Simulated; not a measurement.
# Ga2O3 (R-3c): a sound gap and some common mistakes, part 2 of 2

How do typical input mistakes show in the output? The test case is Ga2O3 (R-3c).

DFT, PBE, plane waves, PAW.

So far. Step 2 (The sound run: PBE bands): The gap is indirect, with the least direct gap 0.25 eV higher. The pressure of 8 GPa says that this functional would expand the cell; it is kept.

## 5. Faulty input 3

Input file input.yaml:

```yaml
crystal:
  lattice:
    - [2.4986991939, 1.4426246522, 4.4835497685]
    - [-2.4986991939, 1.4426246522, 4.4835497685]
    - [0.0, -2.8852493044, 4.4835497685]
  atoms:
    - { symbol: Ga, position: [0.85558558, 0.85558558, 0.85558558] }
    - { symbol: Ga, position: [0.64441442, 0.64441442, 0.64441442] }
    - { symbol: Ga, position: [0.14441442, 0.14441442, 0.14441442] }
    - { symbol: Ga, position: [0.35558558, 0.35558558, 0.35558558] }
    - { symbol: O, position: [0.75, 0.44683282, 0.05316718] }
    - { symbol: O, position: [0.44683282, 0.05316718, 0.75] }
    - { symbol: O, position: [0.05316718, 0.75, 0.44683282] }
    - { symbol: O, position: [0.25, 0.55316718, 0.94683282] }
    - { symbol: O, position: [0.94683282, 0.25, 0.55316718] }
    - { symbol: O, position: [0.55316718, 0.94683282, 0.25] }
kpoints:
  mp_grid: { grid: [3, 3, 3] }
hamiltonian:
  xc: pbe
scf:
  occupations: { method: fermi_dirac, width: 0.02 }
  n_extra_bands: 7
output:
  eigenvalues: true
  forces: true
  stress: true
```

Command:

```
> dft run input.yaml --threads 3 --pin off --max-ram 92160MiB --backend cuda --events-out ev --progress --plain --runs-dir out --devices 1 --max-vram 13GiB  # rebuilt from the run's record
```

Numbers of over 12 decimals in the logs are rounded to 6 here.

Output:

```text
[...]
GPUs: using 1 of 1 available (devices: 1).
[...]
GPU FFT provider: cuFFT
GPU libraries: cuBLAS 13.8.2, cuFFT 12.4.0, cuSOLVER 12.3.4
Crystal: 10 atoms, lattice volume = 96.971 Å³
Basis set: ecut = 420 eV, 1899 PW (Γ), exchange–correlation on 72×72×72 points (8 copies of the dense FFT grid, shifted against one another)
Bands: 51, of which v1, the nominal top of the filled ones, is band 44 counted from 1 (43 counted from 0)
Symmetry: 12 space group operations
[...]
k-points: 6 of 27
[...]
GPU buffer pool allocated for 46656 grid points (all kernels)
[...]
SCF iter   1: F=—  HF=-18539.717082 eV  |F-HF|=—  |Δ(HF+E_count)|=         —  Δρ=1.02e-3  dr2=1.95e-4  ethr=1.77e-3  ⟨swp⟩=6.8  Hψ=1101  notcnv=0
[...]
SCF iter   6: F=-18539.718552 eV  HF=-18539.718552 eV  |F-HF|=4.63e-9  |Δ(HF+E_count)|=   6.90e-8  Δρ=7.64e-6  dr2=5.20e-8  ethr=1.14e-10  ⟨swp⟩=10.2  Hψ=1286  notcnv=0
SCF 1 converged in 6 iterations: F = -18539.718552 eV  dr2 = 5.20e-8
[...]
SCF converged after 6 iterations
Free energy (F): -18539.718552 eV
[...]
Internal energy: -18539.718552 eV  (E = F + TS)
E sigma→0 (E₀):  -18539.718552 eV
Fermi energy:    10.532528 eV
[...]
--- Forces (eV/Å), atoms counted from 1 ---
  atom   1  Ga    -0.00000000    -0.00000000     0.04521169
  atom   2  Ga    -0.00000000     0.00000000    -0.04521169
  atom   3  Ga     0.00000000     0.00000000    -0.04521169
  atom   4  Ga     0.00000000    -0.00000000     0.04521169
  atom   5  O      0.00543042    -0.00940576    -0.00000000
  atom   6  O     -0.01086083     0.00000000     0.00000000
  atom   7  O      0.00543042     0.00940576     0.00000000
  atom   8  O     -0.00543042     0.00940576     0.00000000
  atom   9  O     -0.00543042    -0.00940576    -0.00000000
  atom  10  O      0.01086083     0.00000000     0.00000000
  max |Σ_I F_I| component: 3.47e-18 eV/Å
--- Stress (GPa, compression-positive) ---
        8.121112      -0.000000      -0.000000
       -0.000000       8.121112      -0.000000
        0.000000      -0.000000       7.531487
  P = ⅓ Tr σ = 7.9246 GPa (79.246 kbar)
--- Band table (eV; the first three rows and the last of 6) ---
  k-point 0: bands = [... 40 lower, 8.8357, 8.8357, 8.8986, 8.8986, 11.9371, 15.8186, 15.9710, 18.0322, ... 3 higher]
  k-point 1: bands = [... 40 lower, 8.4281, 8.5082, 8.9566, 9.0920, 14.2622, 15.6014, 16.2647, 16.8807, ... 3 higher]
  k-point 2: bands = [... 40 lower, 8.3860, 8.6487, 8.6563, 8.9149, 14.6430, 15.8051, 16.6449, 17.2040, ... 3 higher]
  k-point 5: bands = [... 40 lower, 8.3961, 8.5040, 8.6905, 8.7530, 15.7009, 15.7924, 16.6727, 16.7141, ... 3 higher]
```

Run time: 3.7 s. Hardware: 1 × NVIDIA H100 80GB HBM3 (shared by 6 runs) with 3 threads of AMD EPYC 7R13 (Zen 3), shared host; peak memory 0.91 GiB.

It printed:

- Fermi energy: 10.53 eV
- pressure: 7.925 GPa
- gap: 2.845 eV
- least direct gap: 3.039 eV

Q: What is wrong here?

The run ended normally, though the input holds a fault or crude settings.

The fault: gap read off a coarse mesh, no band path. The gap is then the least over a few points, which may miss the edges; the density is rough too. The gap by band count reads 2.85 eV against 2.79 eV.

## 6. Faulty input 4

input.yaml: that of step 5 with these lines changed.

```diff
@@ -17,3 +17,15 @@
 kpoints:
-  mp_grid: { grid: [3, 3, 3] }
+  mp_grid: { grid: [6, 6, 6] }
+  band_path:
+    path:
+      - [0.0, 0.0, 0.0]
+      - [0.5, 0.5, 0.5]
+      - [0.76431389, 0.23568611, 0.5]
+      - [0.5, -0.23568611, 0.23568611]
+      - [0.5, 0.0, 0.0]
+      - [0.36784305, -0.36784305, 0.0]
+      - [0.63215695, 0.0, 0.36784305]
+      - [0.5, 0.0, 0.5]
+      - [0.0, 0.1666666667, -0.1666666667]
+    npoints: 1
 hamiltonian:
@@ -21,4 +33,5 @@
 scf:
-  occupations: { method: fermi_dirac, width: 0.02 }
+  occupations: { method: fermi_dirac, width: 0.05 }
   n_extra_bands: 7
+  max_iter: 60
 output:
@@ -27 +40,2 @@
   stress: true
+total_charge: 1
```

Output:

```text
[...]
GPUs: using 1 of 1 available (devices: 1).
[...]
GPU FFT provider: cuFFT
GPU libraries: cuBLAS 13.8.2, cuFFT 12.4.0, cuSOLVER 12.3.4
Crystal: 10 atoms, lattice volume = 96.971 Å³
Basis set: ecut = 420 eV, 1899 PW (Γ), exchange–correlation on 72×72×72 points (8 copies of the dense FFT grid, shifted against one another)
Bands: 51, of which v1, the nominal top of the filled ones, is band 44 counted from 1 (43 counted from 0)
Symmetry: 12 space group operations
[...]
k-points: 32 of 216
[...]
GPU buffer pool allocated for 46656 grid points (all kernels)
[...]
SCF iter   1: F=—  HF=-18549.232050 eV  |F-HF|=—  |Δ(HF+E_count)|=         —  Δρ=4.61e-2  dr2=1.18e0  ethr=1.77e-3  ⟨swp⟩=6.9  Hψ=5939  notcnv=0
[...]
SCF iter   8: F=-18548.654700 eV  HF=-18548.654700 eV  |F-HF|=1.74e-9  |Δ(HF+E_count)|=   1.34e-7  Δρ=3.78e-6  dr2=9.26e-9  ethr=1.15e-10  ⟨swp⟩=11.6  Hψ=7713  notcnv=0
SCF 1 converged in 8 iterations: F = -18548.654700 eV  dr2 = 9.26e-9
[...]
SCF converged after 8 iterations
Free energy (F): -18548.654700 eV
[...]
Internal energy: -18548.578357 eV  (E = F + TS)
E sigma→0 (E₀):  -18548.616529 eV
Entropy (-TS):   -0.076343 eV (-7.634 meV/atom)
Fermi energy:    8.717234 eV
[...]
--- Forces (eV/Å), atoms counted from 1 ---
  atom   1  Ga    -0.00000000    -0.00000000     0.16263392
  atom   2  Ga    -0.00000000     0.00000000    -0.16263392
  atom   3  Ga     0.00000000     0.00000000    -0.16263392
  atom   4  Ga     0.00000000    -0.00000000     0.16263392
  atom   5  O     -0.01245323     0.02156962    -0.00000000
  atom   6  O      0.02490646    -0.00000000    -0.00000000
  atom   7  O     -0.01245323    -0.02156962     0.00000000
  atom   8  O      0.01245323    -0.02156962     0.00000000
  atom   9  O      0.01245323     0.02156962    -0.00000000
  atom  10  O     -0.02490646     0.00000000    -0.00000000
  max |Σ_I F_I| component: 5.57e-17 eV/Å
--- Stress (GPa, compression-positive) ---
       14.059774      -0.000000       0.000000
        0.000000      14.059774      -0.000000
        0.000000      -0.000000      12.266440
  P = ⅓ Tr σ = 13.4620 GPa (134.620 kbar)
--- Band table (eV; the first three rows and the last of 32) ---
  k-point 0: bands = [... 40 lower, 8.5976, 8.5976, 8.6404, 8.6404, 11.9355, 15.7686, 16.0333, 17.9831, ... 3 higher]
  k-point 1: bands = [... 40 lower, 8.3875, 8.4717, 8.7065, 8.8122, 12.7360, 15.6766, 16.3401, 17.6337, ... 3 higher]
  k-point 2: bands = [... 40 lower, 8.1897, 8.2671, 8.6993, 8.8311, 14.1827, 15.5759, 16.2335, 16.8298, ... 3 higher]
  k-point 31: bands = [... 40 lower, 8.6055, 8.6055, 8.6055, 8.6055, 14.9357, 14.9357, 16.9925, 16.9925, ... 3 higher]
```

Run time: 5.8 s. Hardware: 1 × NVIDIA H100 80GB HBM3 (shared by 6 runs) with 3 threads; peak memory 0.93 GiB; 4.5 s of CPU time.

It printed:

```
Fermi energy : 8.717 eV
pressure     : 13.46 GPa
```

Q: What is wrong here?

The run ended normally, though the input holds a fault or crude settings.

The fault: a charged cell. The added or removed charge fills or empties states, and the cell is no longer the neutral crystal; it is another system.

## 7. Results

| Quantity | Value |
| --- | --- |
| sound run | gap 2.79 eV |
| cutoff far too low | converged, gap -1.50 eV |
| smearing of electronvolts | converged, gap 2.83 eV |
| gap read off a coarse mesh, no band path | converged, gap 2.85 eV |
| a charged cell | converged |

What this shows: 3 of the 4 faulty inputs ran to the end and printed a gap: a normal exit is no proof of a sound input, and warnings, forces and pressure in the log are worth a look.

[Paths, hosts, dates, memory and timing lines, banners, echoed tables and standing remarks are left out of the program output.]

[Logs are printed without paths, hosts, clocks, repeated set-up lines and the standing remarks that a program may print on its own settings, such as how far it seeks lower states.]

[Runs of the session that timed out or met a known fault of the program may be left out.]

[Cells called generated may have been cut or substituted from an entry of the Crystallography Open Database or the Materials Project.]

[Hosts, paths, dates, database ids (printed as entryN), source tags and the programs' standing remarks are cut or masked in the printed files.]
